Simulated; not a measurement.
# Cost against accuracy in the optics of MnH2S2 (model structure)

Aim: to see which settings the spectrum of MnH2S2 (model structure) depends on, and what each costs. The structure is a model built here, which may or may not match a known phase.

Method: DFT, PBE, plane-wave PAW, default files, scalar-relativistic, independent-particle optical response without local fields.

This is a report of a sequence of runs, with most program output left out.

## Step 1: Set-up

The cell holds 5 atoms: 1 Mn, 2 S and 2 H. Cell: a = 3.935 Å, b = 3.935 Å, c = 33.477 Å, α = 90.0°, β = 90.0°, γ = 120.0°. All O replaced by S in a single layer of MnH2O2. Vacuum lies along c. The height across the vacuum is the one that the program set for its solve, not the one typed.

## Step 2: Relaxation

The structure was built or cut out here, so it is relaxed before any spectrum is computed.

This step: DFT, PBE, plane-wave PAW, default files, scalar-relativistic, relaxation.

Input file input.yaml:

```yaml
crystal:
  lattice:
    - [3.93513514, 0.0, 0.0]
    - [-1.96756757, 3.40792699, 0.0]
    - [0.0, 0.0, 19.99616]
  atoms:
    - { symbol: Mn, position: [0.0, 0.0, 0.5], spin: 4.0 }
    - { symbol: S, position: [0.33333333, 0.66666667, 0.43869214] }
    - { symbol: S, position: [0.66666667, 0.33333333, 0.56130786] }
    - { symbol: H, position: [0.33333333, 0.66666667, 0.37901192] }
    - { symbol: H, position: [0.66666667, 0.33333333, 0.62098808] }
  periodic: [true, true, false]
magnetization:
  spin_polarized: true
kpoints:
  mp_grid: { grid: [8, 8, 1] }
scf:
  occupations: { method: fermi_dirac, width: 0.05 }
hamiltonian:
  xc: pbe
  pseudopotentials: { kind: paw }
output:
  forces: true
  stress: true
relax:
  f_tol: 0.02
  max_steps: 50
  cell: {}
```

Run with:

```
> dft run input.yaml --threads 4 --pin off --max-ram 8192MiB --backend cpu --events-out ev --progress --plain --runs-dir out
```

Elapsed: 16 s, on 4 threads of Intel Xeon 6975P-C (Granite Rapids), shared host; peak memory 1.1 GiB; 53 s of CPU time.

With the open boundary the program solves in a cell lengthened to 33.5 Å along the normal; volumes below are of that cell.

Relaxation path:

```csv
step,energy less that of the first step (eV),largest force component (eV/Å),volume (Å³)
1,0.0000,6.0061,448.95
2,-0.6611,2.4779,450.05
3,-0.8128,0.6090,459.19
4,-0.8377,0.1022,456.61
5,-0.8381,0.0462,457.38
6,-0.8382,0.0013,457.37
7*,-0.8389,0.0016,457.37
```

Relaxation steps marked * repeat the geometry before them on a plane-wave basis chosen anew for their cell, so energy and pressure can jump there.

The run keeps the 12 symmetry operations that it works with, so distortions that break them were not tested.

| cell as run | before | after | change |
| --- | --- | --- | --- |
| a (Å) | 3.935 | 3.972 | +0.9 % |
| b (Å) | 3.935 | 3.972 | +0.9 % |

The atoms that moved most (Å, along periodic axes as changes of fractional coordinates times the final cell, across vacuum about the mean position):

| atom | dx | dy | dz | length |
| --- | --- | --- | --- | --- |
| H4 | 0.000 | 0.000 | -0.160 | 0.160 |
| H5 | 0.000 | 0.000 | 0.160 | 0.160 |

The relaxed structure:

```xyz
5
Lattice="3.9719 0.0000 0.0000 -1.9859 3.4397 0.0000 0.0000 0.0000 33.4772" Properties=species:S:1:pos:R:3
Mn    0.0000    0.0000    9.9981
S     0.0000    2.2932    8.7722
S     1.9859    1.1466   11.2240
H     0.0000    2.2932    7.4183
H     1.9859    1.1466   12.5778
```

The relaxation ends with a largest force component of 0.0016 eV/Å.

## Step 3: Spectrum

With the density converged, the vertical transitions are summed over the zone.

This step: DFT, PBE, plane-wave PAW, default files, scalar-relativistic, independent-particle optical response without local fields.

Input file input.yaml:

```yaml
crystal:
  lattice:
    - [3.9718697548, 0.0, 0.0]
    - [-1.9859348774, 3.4397401081, 0.0]
    - [0.0, 0.0, 20.16]
  atoms:
    - { symbol: Mn, position: [0.0, 0.0, 0.5], spin: 4.0 }
    - { symbol: S, position: [0.3333333333, 0.6666666667, 0.4391907078] }
    - { symbol: S, position: [0.6666666667, 0.3333333333, 0.5608092922] }
    - { symbol: H, position: [0.3333333333, 0.6666666667, 0.3720353499] }
    - { symbol: H, position: [0.6666666667, 0.3333333333, 0.6279646501] }
magnetization:
  spin_polarized: true
kpoints:
  mp_grid: { grid: [8, 8, 1] }
scf:
  occupations: { method: gaussian, width: 0.02 }
hamiltonian:
  xc: pbe
  pseudopotentials: { kind: paw }
output:
  optics:
    e_range: [0, 20]
    de: 0.05
    sigma: 0.15
    nscf_kmesh: { grid: [12, 12, 1] }
    bands: { spectra_wanted_up_to: 20 }
```

Run time: 24 s. Hardware: 4 threads; peak memory 1.8 GiB; 92 s of CPU time.

Read-outs, printed or worked out from the files:

| Item | Value |
| --- | --- |
| magnetization | 5 μB |
| absolute magnetization | 5.000 μB |
| site moments | 4.322, 0.02493, 0.02493, 0.009891, 0.009891 μB |
| static polarisability along x | 2.081 Å |
| onset (0.5 % absorbance, or the direct gap if higher) | 2.514 eV |
| strongest absorbance peak | 7.648 eV |
| peak absorbance | 11.37 % |
| least direct gap on the mesh | 1.962 eV |
| bands summed | 111 |
| spectra valid up to | 26.87 eV |
| program's estimate of the k-sum error in Im epsilon | 0.05 % |
| electrons in the f-sum | 17.64 |

The absorbance of the free sheet, E ∥ x or y has structure finer than the step of the table below, so its rows give means over 0.5 eV, whole bins alone (the curve runs from 0 to 20 eV). Peaks (eV: height): 7.65: 11.4, 8.50: 9.61, 10.30: 9.91.

The absorbance of the free sheet, E ∥ x or y by photon energy; means over each step:

```csv
photon energy (eV),"absorbance of the free sheet, E ∥ x or y (%)"
1.5,3.2e-5
2.0,0.0393
2.5,0.806
3.0,3.34
3.5,3.82
4.0,5.69
4.5,5.18
5.0,5.40
5.5,7.54
6.0,8.69
6.5,9.24
7.0,8.86
7.5,10.1
8.0,9.08
8.5,9.04
9.0,9.13
9.5,8.33
10.0,8.77
10.5,8.97
11.0,7.75
11.5,6.72
12.0,6.50
12.5,6.81
13.0,6.46
13.5,6.94
14.0,6.32
14.5,5.58
15.0,4.05
15.5,3.67
16.0,3.43
16.5,3.53
17.0,2.98
17.5,2.68
18.0,2.23
18.5,2.22
19.0,1.76
19.5,1.50
```

## Step 4: Line width, 0.2 eV

The broadening is typed; it stands in for lifetimes and for the finite mesh, and it sets peak heights.

input.yaml: that of step 3 with these lines changed.

```diff
@@ -24,3 +24,3 @@
     de: 0.05
-    sigma: 0.15
+    sigma: 0.2
     nscf_kmesh: { grid: [12, 12, 1] }
```

Wall time 21 s (4 threads); peak memory 1.8 GiB; 81 s of CPU time.

This step gave:

| Quantity | Value |
| --- | --- |
| static polarisability along x | 2.082 Å |
| onset (0.5 % absorbance, or the direct gap if higher) | 2.474 eV |
| strongest absorbance peak | 7.658 eV |
| peak absorbance | 10.91 % |
| bands summed | 112 |
| spectra valid up to | 26.88 eV |
| program's estimate of the k-sum error in Im epsilon | 0.99 % |
| electrons in the f-sum | 17.67 |

The absorbance of the free sheet has structure finer than the step of the table below, so its rows give means over 0.5 eV, whole bins alone (the curve runs from 0 to 20 eV). Peaks (eV: height): base run 7.65: 11.4, 8.50: 9.61, 10.30: 9.91; line width, 0.2 eV 7.65: 10.9, 10.30: 9.52.

The runs together. The absorbance of the free sheet by photon energy; means over each step:

| photon energy (eV) | base run (%) | line width, 0.2 eV (%) |
| --- | --- | --- |
| 1.5 | 3.2e-5 | 2.5e-4 |
| 2.0 | 0.0393 | 0.0441 |
| 2.5 | 0.806 | 0.885 |
| 3.0 | 3.34 | 3.24 |
| 3.5 | 3.82 | 3.87 |
| 4.0 | 5.69 | 5.62 |
| 4.5 | 5.18 | 5.21 |
| 5.0 | 5.40 | 5.47 |
| 5.5 | 7.54 | 7.49 |
| 6.0 | 8.69 | 8.67 |
| 6.5 | 9.24 | 9.19 |
| 7.0 | 8.86 | 8.88 |
| 7.5 | 10.1 | 10.0 |
| 8.0 | 9.08 | 9.14 |
| 8.5 | 9.04 | 9.06 |
| 9.0 | 9.13 | 9.08 |
| 9.5 | 8.33 | 8.36 |
| 10.0 | 8.77 | 8.80 |
| 10.5 | 8.97 | 8.94 |
| 11.0 | 7.75 | 7.74 |
| 11.5 | 6.72 | 6.71 |
| 12.0 | 6.50 | 6.54 |
| 12.5 | 6.81 | 6.81 |
| 13.0 | 6.46 | 6.50 |
| 13.5 | 6.94 | 6.86 |
| 14.0 | 6.32 | 6.33 |
| 14.5 | 5.58 | 5.58 |
| 15.0 | 4.05 | 4.07 |
| 15.5 | 3.67 | 3.68 |
| 16.0 | 3.43 | 3.42 |
| 16.5 | 3.53 | 3.52 |
| 17.0 | 2.98 | 2.99 |
| 17.5 | 2.68 | 2.66 |
| 18.0 | 2.23 | 2.27 |
| 18.5 | 2.22 | 2.21 |
| 19.0 | 1.76 | 1.76 |
| 19.5 | 1.50 | 1.50 |

The static polarisability stays at 2.08 Å, the least direct gap stays at 1.96 eV, the onset goes from 2.51 to 2.47 eV and the strongest peak hardly moves (7.648 to 7.658 eV), at about the same cost.

## Step 5: Cutoff, 300 eV

The geometry of step 3 again, with the cutoff changed.

A check of the basis size.

input.yaml: that of step 4 with these lines changed.

```diff
@@ -20,2 +20,4 @@
   pseudopotentials: { kind: paw }
+basis:
+  ecutwfc: 300
 output:
@@ -24,3 +26,3 @@
     de: 0.05
-    sigma: 0.2
+    sigma: 0.15
     nscf_kmesh: { grid: [12, 12, 1] }
```

A lower cutoff is cheaper; the question is how far the property drifts.

The job ended after 17 s (4 threads; peak memory 1.6 GiB).

Numbers from this step:

| Quantity | Value |
| --- | --- |
| absolute magnetization | 5.001 μB |
| site moments | 4.325, 0.02487, 0.02487, 0.009824, 0.009824 μB |
| static polarisability along x | 2.073 Å |
| onset (0.5 % absorbance, or the direct gap if higher) | 2.513 eV |
| strongest absorbance peak | 7.653 eV |
| peak absorbance | 11.38 % |
| least direct gap on the mesh | 1.977 eV |
| bands summed | 111 |
| spectra valid up to | 26.91 eV |
| program's estimate of the k-sum error in Im epsilon | 0.05 % |
| electrons in the f-sum | 17.65 |

The absorbance of the free sheet has structure finer than the step of the table below, so its rows give means over 0.5 eV, whole bins alone (the curve runs from 0 to 20 eV). Peaks (eV: height): base run 7.65: 11.4, 8.50: 9.61, 10.30: 9.91; cutoff, 300 eV 4.00: 6.07, 7.65: 11.4, 8.50: 9.58, 10.30: 9.90.

The runs together. The absorbance of the free sheet by photon energy; means over each step:

```csv
photon energy (eV),base run (%),"cutoff, 300 eV (%)"
1.5,3.2e-5,2.1e-5
2.0,0.0393,0.0361
2.5,0.806,0.799
3.0,3.34,3.29
3.5,3.82,3.82
4.0,5.69,5.74
4.5,5.18,5.20
5.0,5.40,5.38
5.5,7.54,7.32
6.0,8.69,8.57
6.5,9.24,9.27
7.0,8.86,8.91
7.5,10.1,10.1
8.0,9.08,9.12
8.5,9.04,9.03
9.0,9.13,9.15
9.5,8.33,8.31
10.0,8.77,8.74
10.5,8.97,8.97
11.0,7.75,7.76
11.5,6.72,6.71
12.0,6.50,6.48
12.5,6.81,6.80
13.0,6.46,6.43
13.5,6.94,6.92
14.0,6.32,6.30
14.5,5.58,5.59
15.0,4.05,4.05
15.5,3.67,3.67
16.0,3.43,3.42
16.5,3.53,3.51
17.0,2.98,3.01
17.5,2.68,2.69
18.0,2.23,2.24
18.5,2.22,2.23
19.0,1.76,1.78
19.5,1.50,1.51
```

The static polarisability goes from 2.08 to 2.07 Å, the least direct gap goes from 1.96 to 1.98 eV, the onset stays at 2.51 eV and the strongest peak stays at 7.65 eV, in 72 % of the base run's time.

## Step 6: The ladder

Times are for 4 threads of Intel Xeon 6975P-C (Granite Rapids), shared host. The series side by side:

```
no.                 run  onset (0.5 % absorbance, or the direct gap if higher) (eV)  static polarisability along x (Å)  least direct gap on the mesh (eV)  strongest absorbance peak (eV)  time  memory (GiB)
  1            spectrum                                                       2.514                              2.081                              1.962                           7.648  24 s           1.8
  2  line width, 0.2 eV                                                       2.474                              2.082                              1.962                           7.658  21 s           1.8
  3      cutoff, 300 eV                                                       2.513                              2.073                              1.977                           7.653  17 s           1.6
```

## Step 7: Summary of results

```yaml
static_polarisability_along_x: 2.08 Å
onset_0p5_absorbance_or_the_direct_gap_if_higher: 2.51 eV
strongest_absorbance_peak: 7.65 eV
peak_absorbance: 11.4 %
```

In words: The static polarisability changes by under 1 % in “cutoff, 300 eV” and “line width, 0.2 eV”. The absorbance passes 0.5 % only at 2.51 eV, 0.55 eV above the least direct gap: the lowest transitions are weak or forbidden for this polarisation, or few states take part. Across the runs of step 6 the onset (0.5 % absorbance, or the direct gap if higher) runs from 2.474 eV (line width, 0.2 eV) to 2.514 eV (spectrum). Excitons and phonon-assisted transitions are missing, and so are local fields; PBE gaps are as a rule too small, which pulls the onset down and the polarisability up. In the base run ε includes the program's bounded estimate of what the bands above those summed add. The magnetic state comes from one start and need not be the lowest. In the base run the cell is 20.2 Å high, and the in-plane polarisability is (ε − 1) times that height over 4π; a run in another cell uses its own height.

[Logs are printed without paths, hosts, clocks, repeated set-up lines and the standing remarks that a program may print on its own settings, such as how far it seeks lower states.]

[Hosts, paths, dates, database ids (printed as entryN), source tags and the programs' standing remarks are cut or masked in the printed files.]
